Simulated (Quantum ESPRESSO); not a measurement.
# Bands by layer and vacuum level of monolayer CdCl2, part 5 of 6

Wanted: the bands by layer, the work function or ionisation potential, and valence spectra of monolayer CdCl2. Spin–orbit coupling is left out of the bands unless a step names it.

Quantum ESPRESSO 7.5; DFT, PBEsol, plane waves, ultrasoft GBRV pseudopotentials, scalar-relativistic.

So far. Step 2 (The crystal that the slab is cut from): At this level the gap is 2.83 eV on the k-mesh of the self-consistent run, which can miss the band edges.

## (6) Projected DOS and spectra (continued)

The intensity has structure finer than the step of the table below, so its rows give means over 1 eV, whole bins alone (the curve runs from -13.7 to 1.42 eV). Peaks (eV: height): Cl K-beta -0.7: 99.8; Cl K-beta, E along x -0.7: 98.7; Cl K-beta, E along y -0.7: 98.7; Cl K-beta, E along z -0.8: 103; Cl L2,3 -13.1: 99.8.

Shapes are the site's partial DOS without matrix elements, which overweights lines from ligand s bands. Table of intensity by emission energy less the core level's binding energy, zero at the valence-band maximum; means over each step; values in % of the unpolarised maximum:

| emission energy less the core level's binding energy (eV) | Cl K-beta | Cl K-beta, E along x | Cl K-beta, E along y | Cl K-beta, E along z | Cl L2,3 |
| --- | --- | --- | --- | --- | --- |
| -13 | 0.337 | 0.268 | 0.268 | 0.473 | 84.7 |
| -12 | 0.353 | 0.325 | 0.325 | 0.409 | 24.0 |
| -11 | 0.410 | 0.403 | 0.403 | 0.422 | 5.29 |
| -10 | 0.535 | 0.538 | 0.538 | 0.529 | 2.29 |
| -9 | 0.776 | 0.792 | 0.793 | 0.741 | 1.31 |
| -8 | 1.43 | 1.51 | 1.52 | 1.27 | 0.915 |
| -7 | 4.22 | 4.60 | 4.60 | 3.46 | 1.40 |
| -6 | 6.03 | 6.04 | 6.05 | 5.99 | 3.02 |
| -5 | 4.27 | 4.20 | 4.20 | 4.42 | 0.864 |
| -4 | 10.3 | 10.6 | 10.6 | 9.67 | 0.750 |
| -3 | 24.4 | 22.8 | 22.8 | 27.4 | 2.36 |
| -2 | 44.5 | 42.1 | 42.0 | 49.5 | 1.73 |
| -1 | 89.0 | 86.9 | 86.9 | 93.0 | 1.15 |
| 0 | 60.9 | 65.5 | 65.5 | 51.6 | 0.327 |

The broadened DOS, unweighted empty DOS has structure finer than the step of the table below, so its rows give means over 0.5 eV, whole bins alone (the curve runs from -0.929 to 8.87 eV). Peaks (eV: height): 4.97: 1.23, 7.47: 3.47.

The broadened DOS, unweighted empty DOS by E, zero at the valence-band maximum; means over each step:

| E (eV) | broadened DOS, unweighted empty DOS (states/eV/cell) |
| --- | --- |
| 2.5 | 0 |
| 3.0 | 0.00292 |
| 3.5 | 0.106 |
| 4.0 | 0.433 |
| 4.5 | 0.821 |
| 5.0 | 1.17 |
| 5.5 | 0.970 |
| 6.0 | 0.624 |
| 6.5 | 0.690 |
| 7.0 | 2.28 |
| 7.5 | 3.33 |
| 8.0 | 2.59 |
| 8.5 | 2.73 |

Recipe: projected DOS times atomic cross section and asymmetry factor (linear light, 0° from the polarisation), occupied states only, a Lorentzian width of 0.05 eV growing by 0.05 eV per eV of binding energy, and a resolution of 0.3 eV. Each atom is damped by exp[−depth/(λ cos θ)], θ = 0° from the normal, λ from the universal curve. Curves are cut 10 eV under the photon energy, above any shell that the free atom's threshold puts out of reach, or at the lower edge of the window: 11.2 eV at 21.2 eV, 13.7 eV at 40.8 eV, 13.7 eV at 1486.7 eV and 13.7 eV at 8047.8 eV. Matrix elements of the solid and inelastic losses aren't modelled, nor non-dipole terms, which matter above 3 keV.

How the area divides among the shells (%):

| shell | 21.2 eV | 40.8 eV | 1486.7 eV | 8047.8 eV |
| --- | --- | --- | --- | --- |
| Cl 3s | 0.0 | 3.6 | 14.0 | 43.1 |
| Cl 3p | 90.3 | 2.2 | 11.1 | 5.0 |
| Cd 4d | 9.4 | 94.0 | 73.6 | 44.4 |
| Cd 5s | 0.0 | 0.1 | 0.8 | 6.1 |

## (7) Bands by layer

The bands are solved at chosen points on the fixed potential, and their plane-wave coefficients give each state's share by layer.

Contents of bands.in:

```
&control
  calculation = 'bands'
  prefix = 'pes'
  outdir = './tmp'
  pseudo_dir = './pp'
  verbosity = 'high'
/
&system
  ibrav = 0
  nat = 3
  ntyp = 2
  ecutwfc = 40.0
  ecutrho = 200.0
  occupations = 'smearing'
  nbnd = 21
  smearing = 'fd'
  degauss = 0.00147
/
&electrons
  conv_thr = 1.8e-08
  mixing_beta = 0.3
  electron_maxstep = 120
  mixing_mode = 'local-TF'
  diago_full_acc = .true.
/
ATOMIC_SPECIES
Cl 35.4500 cl_pbesol_v1.4.uspp.F.UPF
Cd 112.4140 cd_pbesol_v1.uspp.F.UPF
CELL_PARAMETERS angstrom
 3.892983580 -0.000029610 0.000000000
 0.006179200 3.891598610 0.000000000
 0.000000000 0.000000000 17.820760460
ATOMIC_POSITIONS crystal
Cl 0.338850960 0.169149410 0.584808050
Cd 0.839340730 0.166960780 0.499961900
Cl 0.835012190 0.667192940 0.415102280
K_POINTS crystal
48
 0.50000000 0.50000000 0.00000000 1
 0.47500000 0.47500000 0.00000000 1
 0.45000000 0.45000000 0.00000000 1
 0.42500000 0.42500000 0.00000000 1
 0.40000000 0.40000000 0.00000000 1
 0.37500000 0.37500000 0.00000000 1
 ! [... 40 more points ...]
 0.50000000 0.42857143 0.00000000 1
 0.50000000 0.46428571 0.00000000 1
```

Command:

```bash
> OMP_NUM_THREADS=1 mpirun -n 4 pw.x -nk 4 -in bands.in > bands.out
```

Output:

```text
[banner, memory and clock lines left out]
Program PWSCF v.7.5 starts

          URL

     Atomic positions and unit cell read from directory:
     ./tmp/pes.save/

     G-vector sticks info

     bravais-lattice index     =            0
     lattice parameter (alat)  =       7.3567  a.u.
     unit-cell volume          =    1821.9374 (a.u.)^3
     number of atoms/cell      =            3
     number of atomic types    =            2
     number of electrons       =        26.00
     number of Kohn-Sham states=           21
     kinetic-energy cutoff     =      40.0000  Ry
     charge density cutoff     =     200.0000  Ry
     Exchange-correlation= SLA  PW   PSX  PSC
                           (   1   4  10   8   0   0   0)

     celldm(1)=   7.356673  celldm(2)=   0.000000  celldm(3)=   0.000000
     celldm(4)=   0.000000  celldm(5)=   0.000000  celldm(6)=   0.000000

     crystal axes: (cart. coord. in units of alat)
               a(1) = (   1.000000  -0.000008   0.000000 )
               a(2) = (   0.001587   0.999644   0.000000 )
               a(3) = (   0.000000   0.000000   4.577661 )

     reciprocal axes: (cart. coord. in units 2 pi/alat)
               b(1) = (  1.000000 -0.001588  0.000000 )
               b(2) = (  0.000008  1.000356 -0.000000 )
               b(3) = ( -0.000000  0.000000  0.218452 )

     PseudoPot. # 1 for Cl read from file:
     ./pp/cl_pbesol_v1.4.uspp.F.UPF
     Pseudo is Ultrasoft + core correction, Zval =  7.0
     Generated by new atomic code, or converted to UPF format
     Using radial grid of  909 points,  6 beta functions with:
                l(1) =   0
                l(2) =   0
                l(3) =   1
                l(4) =   1
                l(5) =   2
                l(6) =   2
     Q(r) pseudized with  8 coefficients,  rinner =    1.300   1.300   1.300
                                                       1.300   1.300

     PseudoPot. # 2 for Cd read from file:
     ./pp/cd_pbesol_v1.uspp.F.UPF
     Pseudo is Ultrasoft + core correction, Zval = 12.0
     Generated by new atomic code, or converted to UPF format
     Using radial grid of  889 points,  6 beta functions with:
                l(1) =   0
                l(2) =   0
                l(3) =   1
                l(4) =   1
                l(5) =   2
                l(6) =   2
     Q(r) pseudized with  6 coefficients,  rinner =    1.000   1.000   1.000
                                                       1.000   1.000

     atomic species   valence    mass     pseudopotential
     Cl                7.00    35.45000     Cl( 1.00)
     Cd               12.00   112.41400     Cd( 1.00)

     No symmetry found

                                    s                        frac. trans.

      isym =  1     identity

 cryst.   s( 1) = (     1          0          0      )
                  (     0          1          0      )
                  (     0          0          1      )

 cart.    s( 1) = (  1.0000000 -0.0000000  0.0000000 )
                  ( -0.0000000  1.0000000  0.0000000 )
                  (  0.0000000  0.0000000  1.0000000 )

   Cartesian axes

     site n.     atom                  positions (alat units)
         1        Cl     tau(   1) = (   0.3391194   0.1690867   2.6770532  )
         2        Cd     tau(   2) = (   0.8396057   0.1668950   2.2886563  )
         3        Cl     tau(   3) = (   0.8360712   0.6669492   1.9001977  )

   Crystallographic axes

     site n.     atom                  positions (cryst. coord.)
         1        Cl     tau(   1) = (  0.3388510  0.1691494  0.5848081  )
         2        Cd     tau(   2) = (  0.8393407  0.1669608  0.4999619  )
         3        Cl     tau(   3) = (  0.8350122  0.6671929  0.4151023  )

     number of k points=    48  Fermi-Dirac smearing, width (Ry)=  0.0015
                       cart. coord. in units 2pi/alat
        k(    1) = (   0.5000038   0.4993840   0.0000000), wk =   0.0416667
        k(    2) = (   0.4750036   0.4744148   0.0000000), wk =   0.0416667
        k(    3) = (   0.4500034   0.4494456   0.0000000), wk =   0.0416667
        k(    4) = (   0.4250032   0.4244764   0.0000000), wk =   0.0416667
        k(    5) = (   0.4000030   0.3995072   0.0000000), wk =   0.0416667
        k(    6) = (   0.3750028   0.3745380   0.0000000), wk =   0.0416667
        k(    7) = (   0.3500027   0.3495688   0.0000000), wk =   0.0416667
        k(    8) = (   0.3250025   0.3245996   0.0000000), wk =   0.0416667
        k(    9) = (   0.3000023   0.2996304   0.0000000), wk =   0.0416667
        k(   10) = (   0.2750021   0.2746612   0.0000000), wk =   0.0416667
        k(   11) = (   0.2500019   0.2496920   0.0000000), wk =   0.0416667
        k(   12) = (   0.2250017   0.2247228   0.0000000), wk =   0.0416667
        k(   13) = (   0.2000015   0.1997536   0.0000000), wk =   0.0416667
        k(   14) = (   0.1750013   0.1747844   0.0000000), wk =   0.0416667
        k(   15) = (   0.1500011   0.1498152   0.0000000), wk =   0.0416667
        k(   16) = (   0.1250009   0.1248460   0.0000000), wk =   0.0416667
[...]
cryst. coord.
[...]
k(   41) = (   0.5000000   0.2142857   0.0000000), wk =   0.0416667
        k(   42) = (   0.5000000   0.2500000   0.0000000), wk =   0.0416667
        k(   43) = (   0.5000000   0.2857143   0.0000000), wk =   0.0416667
        k(   44) = (   0.5000000   0.3214286   0.0000000), wk =   0.0416667
        k(   45) = (   0.5000000   0.3571429   0.0000000), wk =   0.0416667
        k(   46) = (   0.5000000   0.3928571   0.0000000), wk =   0.0416667
        k(   47) = (   0.5000000   0.4285714   0.0000000), wk =   0.0416667
        k(   48) = (   0.5000000   0.4642857   0.0000000), wk =   0.0416667

     Dense  grid:    87083 G-vectors     FFT dimensions: (  36,  36, 160)

     Smooth grid:    62303 G-vectors     FFT dimensions: (  30,  30, 135)

     Dynamical RAM for                 wfc:       2.49 MB

     Dynamical RAM for     wfc (w. buffer):       2.49 MB

     Dynamical RAM for           str. fact:       2.66 MB

     Dynamical RAM for           local pot:       0.00 MB

     Dynamical RAM for          nlocal pot:       6.41 MB

     Dynamical RAM for                qrad:       2.27 MB

     Dynamical RAM for          rho,v,vnew:       8.73 MB

     Dynamical RAM for           G-vectors:       5.46 MB

     Dynamical RAM for          h,s,v(r/c):       0.08 MB

     Dynamical RAM for          <psi|beta>:       0.02 MB

     Dynamical RAM for                 psi:       4.99 MB

     Dynamical RAM for                hpsi:       4.99 MB

     Dynamical RAM for                spsi:       4.99 MB

     Dynamical RAM for      wfcinit/wfcrot:       5.00 MB

     Dynamical RAM for           addusdens:      63.45 MB

     Check: negative core charge=   -0.000001

     The potential is recalculated from file :
     ./tmp/pes.save/charge-density

     negative rho (up, down):  5.067E-02 0.000E+00
     Starting wfcs are   17 randomized atomic wfcs +    4 random wfcs

     Band Structure Calculation
     Davidson diagonalization with overlap

     Computing kpt #:     1  of    12 on this pool

     Computing kpt #:     2  of    12 on this pool

     Computing kpt #:     3  of    12 on this pool

     Computing kpt #:     4  of    12 on this pool

     Computing kpt #:     5  of    12 on this pool

     Computing kpt #:     6  of    12 on this pool

     Computing kpt #:     7  of    12 on this pool

     Computing kpt #:     8  of    12 on this pool

     Computing kpt #:     9  of    12 on this pool

     Computing kpt #:    10  of    12 on this pool

     Computing kpt #:    11  of    12 on this pool

     Computing kpt #:    12  of    12 on this pool

     ethr =  6.92E-11,  avg # of iterations = 71.5

     End of band structure calculation

          k = 0.5000 0.4994 0.0000 (  7772 PWs)   bands (ev):

   -17.8835 -17.8820 -11.1600 -11.0849 -11.0300 -10.8476 -10.8471  -8.2146
    -6.8205  -6.1020  -6.0979  -5.8675  -5.7552   1.1147   1.8255   1.8282
     4.6137   6.3335   6.3802   6.3859   6.6661

          k = 0.4750 0.4744 0.0000 (  7744 PWs)   bands (ev):

   -17.8851 -17.8830 -11.1582 -11.0896 -11.0345 -10.8480 -10.8460  -8.2086
    -6.8195  -6.1122  -6.0958  -5.8534  -5.7451   1.1077   1.8386   1.8443
     4.6072   6.0504   6.4136   6.5074   6.5904

          k = 0.4500 0.4494 0.0000 (  7752 PWs)   bands (ev):

   -17.8908 -17.8851 -11.1528 -11.1029 -11.0476 -10.8495 -10.8435  -8.1907
    -6.8162  -6.1364  -6.0883  -5.8173  -5.7165   1.0863   1.8793   1.8898
     4.5905   5.7231   6.3366   6.4972   6.5533

          k = 0.4250 0.4245 0.0000 (  7748 PWs)   bands (ev):

   -17.9003 -17.8883 -11.1442 -11.1230 -11.0674 -10.8529 -10.8412  -8.1616
    -6.8095  -6.1646  -6.0729  -5.7692  -5.6733   1.0500   1.9465   1.9626
     4.5702   5.4038   5.9969   6.5981   6.6152

          k = 0.4000 0.3995 0.0000 (  7764 PWs)   bands (ev):

   -17.9135 -17.8927 -11.1477 -11.1338 -11.0911 -10.8592 -10.8412  -8.1222
    -6.7978  -6.1904  -6.0475  -5.7154  -5.6202   0.9975   2.0370   2.0599
     4.5516   5.0973   5.6522   6.4756   6.6343

          k = 0.3750 0.3745 0.0000 (  7778 PWs)   bands (ev):

   -17.9299 -17.8980 -11.1751 -11.1327 -11.1060 -10.8689 -10.8450  -8.0737
    -6.7792  -6.2104  -6.0108  -5.6589  -5.5611   0.9269   2.1470   2.1781
     4.5330   4.8031   5.3329   6.2052   6.3756

          k = 0.3500 0.3496 0.0000 (  7790 PWs)   bands (ev):

   -17.9491 -17.9043 -11.2036 -11.1575 -11.0945 -10.8818 -10.8536  -8.0177
    -6.7520  -6.2230  -5.9632  -5.6015  -5.4993   0.8362   2.2722   2.3117
     4.4939   4.5187   5.0665   5.9515   5.9822

          k = 0.3250 0.3246 0.0000 (  7792 PWs)   bands (ev):

   -17.9708 -17.9114 -11.2322 -11.1876 -11.0765 -10.8979 -10.8672  -7.9559
    -6.7146  -6.2268  -5.9056  -5.5437  -5.4373   0.7241   2.4077   2.4538
     4.2392   4.3869   4.8936   5.5902   5.7457

          k = 0.3000 0.2996 0.0000 (  7784 PWs)   bands (ev):

[...]
3.9591   4.2002   4.8031   5.2242   5.6142

          k = 0.2750 0.2747 0.0000 (  7774 PWs)   bands (ev):

[...]
3.6736   3.9867   4.7173   4.9007   5.5801

          k = 0.2500 0.2497 0.0000 (  7772 PWs)   bands (ev):

[...]
3.3872   3.7828   4.6047   4.6359   5.6257

          k = 0.2250 0.2247 0.0000 (  7791 PWs)   bands (ev):

[...]
3.1510   3.6092   4.4359   4.4847   5.6017

          k = 0.2000 0.1998 0.0000 (  7791 PWs)   bands (ev):

[...]
3.0820   3.4911   4.3138   4.3675   5.4910

          k = 0.1750 0.1748 0.0000 (  7787 PWs)   bands (ev):

[...]
3.0669   3.4562   4.2569   4.2762   5.3877

          k = 0.1500 0.1498 0.0000 (  7807 PWs)   bands (ev):

[...]
3.0345   3.4831   4.1888   4.2844   5.2921

          k = 0.1250 0.1248 0.0000 (  7803 PWs)   bands (ev):

[...]
2.9867   3.5223   4.1463   4.3447   5.2062

[...]
k = 0.0357-0.0001 0.0000 (  7855 PWs)   bands (ev):

[...]
k = 0.0714-0.0001 0.0000 (  7843 PWs)   bands (ev):

[...]
k = 0.1071-0.0002 0.0000 (  7847 PWs)   bands (ev):

[...]
k = 0.1429-0.0002 0.0000 (  7817 PWs)   bands (ev):

[...]
k = 0.1786-0.0003 0.0000 (  7823 PWs)   bands (ev):

[...]
k = 0.2143-0.0003 0.0000 (  7815 PWs)   bands (ev):

[...]
k = 0.2500-0.0004 0.0000 (  7799 PWs)   bands (ev):

[...]
k = 0.2857-0.0005 0.0000 (  7785 PWs)   bands (ev):

[...]
k = 0.3214-0.0005 0.0000 (  7773 PWs)   bands (ev):

[...]
k = 0.3571-0.0006 0.0000 (  7759 PWs)   bands (ev):

[...]
k = 0.3929-0.0006 0.0000 (  7741 PWs)   bands (ev):

[...]
k = 0.4286-0.0007 0.0000 (  7732 PWs)   bands (ev):

[...]
k = 0.4643-0.0007 0.0000 (  7725 PWs)   bands (ev):

[...]
k = 0.5000-0.0008 0.0000 (  7734 PWs)   bands (ev):

[...]
k = 0.5000 0.2136 0.0000 (  7786 PWs)   bands (ev):

[...]
4.2853   4.7882   5.0199   5.3513   5.5363

          k = 0.5000 0.2493 0.0000 (  7769 PWs)   bands (ev):

[...]
4.3125   5.0697   5.1439   5.4822   5.7213

          k = 0.5000 0.2850 0.0000 (  7772 PWs)   bands (ev):

[...]
4.3623   5.2184   5.4246   5.6056   5.8731

          k = 0.5000 0.3207 0.0000 (  7778 PWs)   bands (ev):

[...]
4.4257   5.3533   5.7057   5.7185   6.0237

          k = 0.5000 0.3565 0.0000 (  7768 PWs)   bands (ev):

   -17.9062 -17.8991 -11.1578 -11.1316 -11.0852 -10.8541 -10.8372  -8.1575
    -6.7389  -6.3138  -5.9427  -5.7179  -5.6299   0.9923   2.0061   2.1085
     4.4904   5.5061   5.8036   5.9840   6.2256

          k = 0.5000 0.3922 0.0000 (  7748 PWs)   bands (ev):

   -17.8967 -17.8920 -11.1437 -11.1277 -11.0644 -10.8512 -10.8398  -8.1733
    -6.7882  -6.2389  -6.0024  -5.7706  -5.6784   1.0474   1.9326   1.9852
     4.5453   5.6809   5.9236   6.2265   6.4614

          k = 0.5000 0.4279 0.0000 (  7744 PWs)   bands (ev):

   -17.8895 -17.8865 -11.1526 -11.1043 -11.0469 -10.8491 -10.8432  -8.1929
    -6.8116  -6.1715  -6.0532  -5.8178  -5.7176   1.0854   1.8753   1.8973
     4.5844   5.8800   6.0777   6.4416   6.7204

          k = 0.5000 0.4637 0.0000 (  7746 PWs)   bands (ev):

   -17.8850 -17.8832 -11.1581 -11.0898 -11.0345 -10.8478 -10.8461  -8.2086
    -6.8193  -6.1201  -6.0880  -5.8532  -5.7451   1.1075   1.8388   1.8448
     4.6066   6.1049   6.2581   6.6033   6.6380

     XML data file, pseudopotentials, collected wavefunctions

                                        0.00s GPU  (     929 calls)
```

Run time: 31 s. Hardware: 4 MPI ranks of Intel Xeon Platinum 8488C (Sapphire Rapids), shared host; 2 min of CPU time.

A(k,E), total over k along the path and E. Zero: valence-band maximum.

Ten even steps from '0' (0.01 eV⁻¹) to '9' (4.35 eV⁻¹), each cell a mean:
```
651000000220002300000000000156
333210000013331000000000012333
000023100000000000000002320000
000000131000000001333321000000
000000002310000232000000000000
000000000023332000000000000000
000000000000000000000000000000
000000000000000000000000000000
000000000000000000000000000000
000000000000000000000000000000
000000000000000000000000000000
000000000011211110000000000000
000012467888788765544444310000
667788654456665678999998799766
887654566642224421000012444688
333333210000000023333333344433
000000012333333210000000000000
112233321000000123210000111111
221100000000000000023333221222
000000000000000000000000000000
000000000000000000000000000000
000000000000000000000000000000
```
Columns: k along the path (Å⁻¹) from 0 to 2.75; rows upwards: E (eV) from -5.45 to 6.72.

A(k,E), top over k along the path and E. Zero: valence-band maximum.

Ten even steps from '_' (0.00 eV⁻¹) to '@' (1.50 eV⁻¹), each cell a mean:
```
==--..____________::::______::--______________________..--==
::::::..____________..------..______________________..::::::
________..::..________________________________..::..________
____________..::____________________..........______________
________________..::__________......________________________
____________________..::::::..______________________________
____________________________________________________________
____________________________________________________________
____________________________________________________________
____________________________________________________________
____________________________________________________________
____________________....::::................________________
________..::++##%%%%@@@@%%%%%%%%############%%%%**::..______
**####%%%%%%**++====++******========++==========++@@@@@@####
####****++====******==::::--====::____________....::--++**##
------------::..________________::----::::::::::::----------
______________....::::::::::::::..__________________________
__....::::::::::..____________..::----..________..........__
::....________________________________--========--::::::::::
____________________________________________________________
____________________________________________________________
____________________________________________________________
```
Columns: k along the path (Å⁻¹) from 0 to 2.75; rows upwards: E (eV) from -5.45 to 6.72.

[end of part 5 of 6]

[Logs are printed without paths, hosts, clocks, repeated set-up lines and the standing remarks that a program may print on its own settings, such as how far it seeks lower states.]

[Hosts, paths, dates, database ids (printed as entryN), source tags and the programs' standing remarks are cut or masked in the printed files.]

[Maps of the electrostatic potential energy from the unnamed code leave out the sawtooth potential of an applied field or a dipole correction, so their vacuum need not be flat; work functions include it.]
